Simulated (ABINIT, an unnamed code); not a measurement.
# MgTe (F-43m): G0W0 on several meshes in ABINIT, part 2 of 2

Wanted: mesh dependence and cost of G0W0 for MgTe (F-43m).

ABINIT 10.8.3; LDA and many-body steps on it, plane waves. Known limits of the many-body steps: not at the basis limit; exchange with frozen shells missing; no spin-orbit coupling; coarse k mesh.

So far. Step 4 (4×4×4): The gap on the mesh goes from 2.18 eV to 3.74 eV, a correction of +1.56 eV. Step 5 (Empty states on the mesh, 2×2×2 mesh, 61 bands): On this mesh the gap is 2.177 eV.

### 7. 2×2×2

This step: G0W0 on LDA, plane waves, norm-conserving pseudopotentials.

File run.abi:

```
acell 3*1.0 Angstrom
rprim 
  0.000000000000 3.231998823900 3.231998823900
  3.231998823900 0.000000000000 3.231998823900
  3.231998823900 3.231998823900 0.000000000000
ntypat 2
znucl 12 52
natom 2
typat 1 2
xred 
  0.000000000000 0.000000000000 0.000000000000
  0.750000000000 0.750000000000 0.750000000000
pp_dirpath "pseudos"
pseudos "Mg.upf, Te.upf"
ecut 38
ngkpt 2 2 2
nshiftk 1
shiftk 0 0 0
kptopt 1
chksymbreak 0
istwfk *1
occopt 1
irdwfk 1
optdriver 4
nband 57
gwcalctyp 0
ecutsigx 38
symsigma 1
nkptgw 1
kptgw 
  0.0000000000 0.0000000000 0.0000000000
bdgw 
  11 17
ecuteps 4.2
irdscr 1
ppmodel 1
indata_prefix "in"
outdata_prefix "out"
tmpdata_prefix "tmp"
```

Run with:

```sh
OMP_NUM_THREADS=1 mpirun -n 4 abinit run.abi > log
```

Numbers of over 12 decimals in the logs are rounded to 6 here.

The log of the run:

```text
.Version 10.8.3 of ABINIT. v10.8.2 released Aug 2026.

 Symmetries : space group F-4 3 m (#216); Bravais cF (face-center cubic)
[... echo of the input left out ...]
== DATASET  1 ==================================================================
-   mpi_nproc: 4, omp_nthreads: 1 (-1 if OMP is not activated)

--- !DatasetInfo
iteration_state: {dtset: 1, }
dimensions: {natom: 2, nkpt: 3, mband: 57, nsppol: 1, nspinor: 1, nspden: 1, mpw: 5120, }
cutoff_energies: {ecut:  38.0, pawecutdg:  -1.0, }
electrons: {nelect:   2.60000000E+01, charge:   0.00000000E+00, occopt:   1.00000000E+00, tsmear:   1.00000000E-02, }

 SIGMA: Calculation of the GW corrections

 Based on a program developped by R.W. Godby, V. Olevano, G. Onida, and L. Reining.
 Incorporated in ABINIT by V. Olevano, G.-M. Rignanese, and M. Torrent.
.Using double precision arithmetic ; gwpc =  8

[... cell and pseudopotentials left out ...]
--------------------------------------------------------------------------------

 ==== K-mesh for the wavefunctions ====
 Number of points in the irreducible wedge :     3
[... list of points left out ...]
 Together with 24 symmetry operations and time-reversal symmetry
 yields     8 points in the full Brillouin Zone.

 ==== Q-mesh for screening function ====
 Number of points in the irreducible wedge :     3
[... list of points left out ...]
 Together with 24 symmetry operations and time-reversal symmetry
 yields     8 points in the full Brillouin Zone.

 vcoul_init : cutoff-mode = AUXILIARY_FUNCTION
 q-points for optical limit:   1
     1)      0.000010    0.000020    0.000030
 setmesh: FFT mesh size selected  =    48x   48x   48
          total number of points  =       110592

 Number of electrons calculated from density =   26.0000; Expected =   26.0000
[...]
number of q-points in BZ                            8
 number of frequencies for dSigma/dE                 9
 frequency step for dSigma/dE [eV]                0.25
 number of omega for Sigma on real axis              0
 max omega for Sigma on real axis  [eV]           0.00
 zcut for avoiding poles [eV]                     0.10

 EPSILON^-1 parameters (SCR file):
 dimension of the eps^-1 matrix on file            169
 dimension of the eps^-1 matrix used               169
 number of plane-waves for wavefunctions          5029
 number of bands                                    57
 number of q-points in IBZ                           3
 number of frequencies                               2
 number of real frequencies                          1
 number of imag frequencies                          1

 matrix elements of self-energy operator (all in [eV])

 Perturbative Calculation

--- !SelfEnergy_ee
iteration_state: {dtset: 1, }
kpoint     : [   0.000,    0.000,    0.000, ]
spin       : 1
KS_gap     :    2.177
QP_gap     :    3.678
Delta_QP_KS:    1.501
data: !SigmaeeData |
     Band     E0 <VxcDFT>   SigX SigC(E0)      Z dSigC/dE  Sig(E)    E-E0       E
       11   1.467 -12.086 -15.013   2.188   0.797  -0.254 -12.675  -0.589   0.878
       12   1.467 -12.086 -15.013   2.188   0.797  -0.254 -12.675  -0.589   0.878
       13   1.467 -12.086 -15.013   2.188   0.797  -0.254 -12.675  -0.589   0.878
       14   3.644  -9.749  -5.183  -3.446   0.814  -0.229  -8.838   0.911   4.555
       15   6.878  -9.123  -4.098  -3.678   0.803  -0.245  -8.041   1.082   7.960
       16   6.878  -9.123  -4.098  -3.678   0.803  -0.245  -8.041   1.082   7.960
       17   6.878  -9.123  -4.098  -3.678   0.803  -0.245  -8.041   1.082   7.960

== END DATASET(S) ==============================================================
================================================================================

 -outvars: echo values of variables after computation  --------
           etotal      0.0000000000E+00
            nband          57
             nkpt           3
          spgroup         216
 [... the other variables as echoed above ...]

 Calculation completed.
```

Numbers from this step:

| Item | Value |
| --- | --- |
| G0W0 gap on the points computed | 3.677 eV |
| starting gap on the mesh | 2.177 eV |
| k of the valence top | 0, 0, 0 |
| k of the conduction bottom | 0, 0, 0 |
| Z at the valence top | 0.797 |
| Z at the conduction bottom | 0.814 |
| least direct G0W0 gap on the computed points | 3.677 eV |

Against G0W0 in ABINIT (4×4×4 mesh, 57 bands, screening to 114.3 eV, Godby-Needs plasmon pole), the gap moves by −0.065 eV.

### 8. Side by side

| run | mesh | bands | screening cutoff (eV) | DFT gap (eV) | gap on the mesh (eV) | direct (eV) | ε∞ used |
| --- | --- | --- | --- | --- | --- | --- | --- |
| 4×4×4 | 4×4×4 | 57 | 114.3 | 2.177 | 3.742 | 3.742 | 6.70 |
| 2×2×2 | 2×2×2 | 57 | 114.3 | 2.177 | 3.677 | 3.677 | 15.68 |

### 9. What came out

| Item | Value |
| --- | --- |
| 4×4×4 | 3.742 eV |
| 2×2×2 | 3.677 eV |
| known limits | not at the basis limit; exchange with frozen shells missing; no spin-orbit coupling; coarse k mesh |

**Reading.** 2×2×2: −0.065 eV against 4×4×4. Bands and cutoff are finite, so the gap is not at the basis limit. The miss can reach some tenths of an eV and take either sign; the mesh is an error of its own. In the G0W0 runs levels were corrected at 1 k point alone, so a gap called «on the mesh» is the least over those, and an edge elsewhere would be missed. The norm-conserving file of at least one element keeps a d shell over frozen s and p shells of the same row. Exchange with those shells is missing from the self-energy, an error of 0.3 to 0.9 eV in cases checked, whose sign depends on which edge lies on those atoms. The many-body steps are scalar-relativistic: spin-orbit coupling is not in them.

[Paths, hosts, dates, memory and timing lines, banners, echoed tables and standing remarks are left out of the program output.]

[Logs are printed without paths, hosts, clocks, repeated set-up lines and the standing remarks that a program may print on its own settings, such as how far it seeks lower states.]

[Runs of the session that timed out or met a known fault of the program may be left out.]

[Hosts, paths, dates, database ids (printed as entryN), source tags and the programs' standing remarks are cut or masked in the printed files.]

[G0W0 gaps are taken among the corrected bands and points alone; a level outside them can change the order at an edge.]

[Where the unnamed code stands beside ABINIT at settings called matched, ABINIT's density can come from a denser mesh and the files from another edition; pairs whose starting gaps differed by over 0.03 eV were left out, so agreement reads better than it is.]
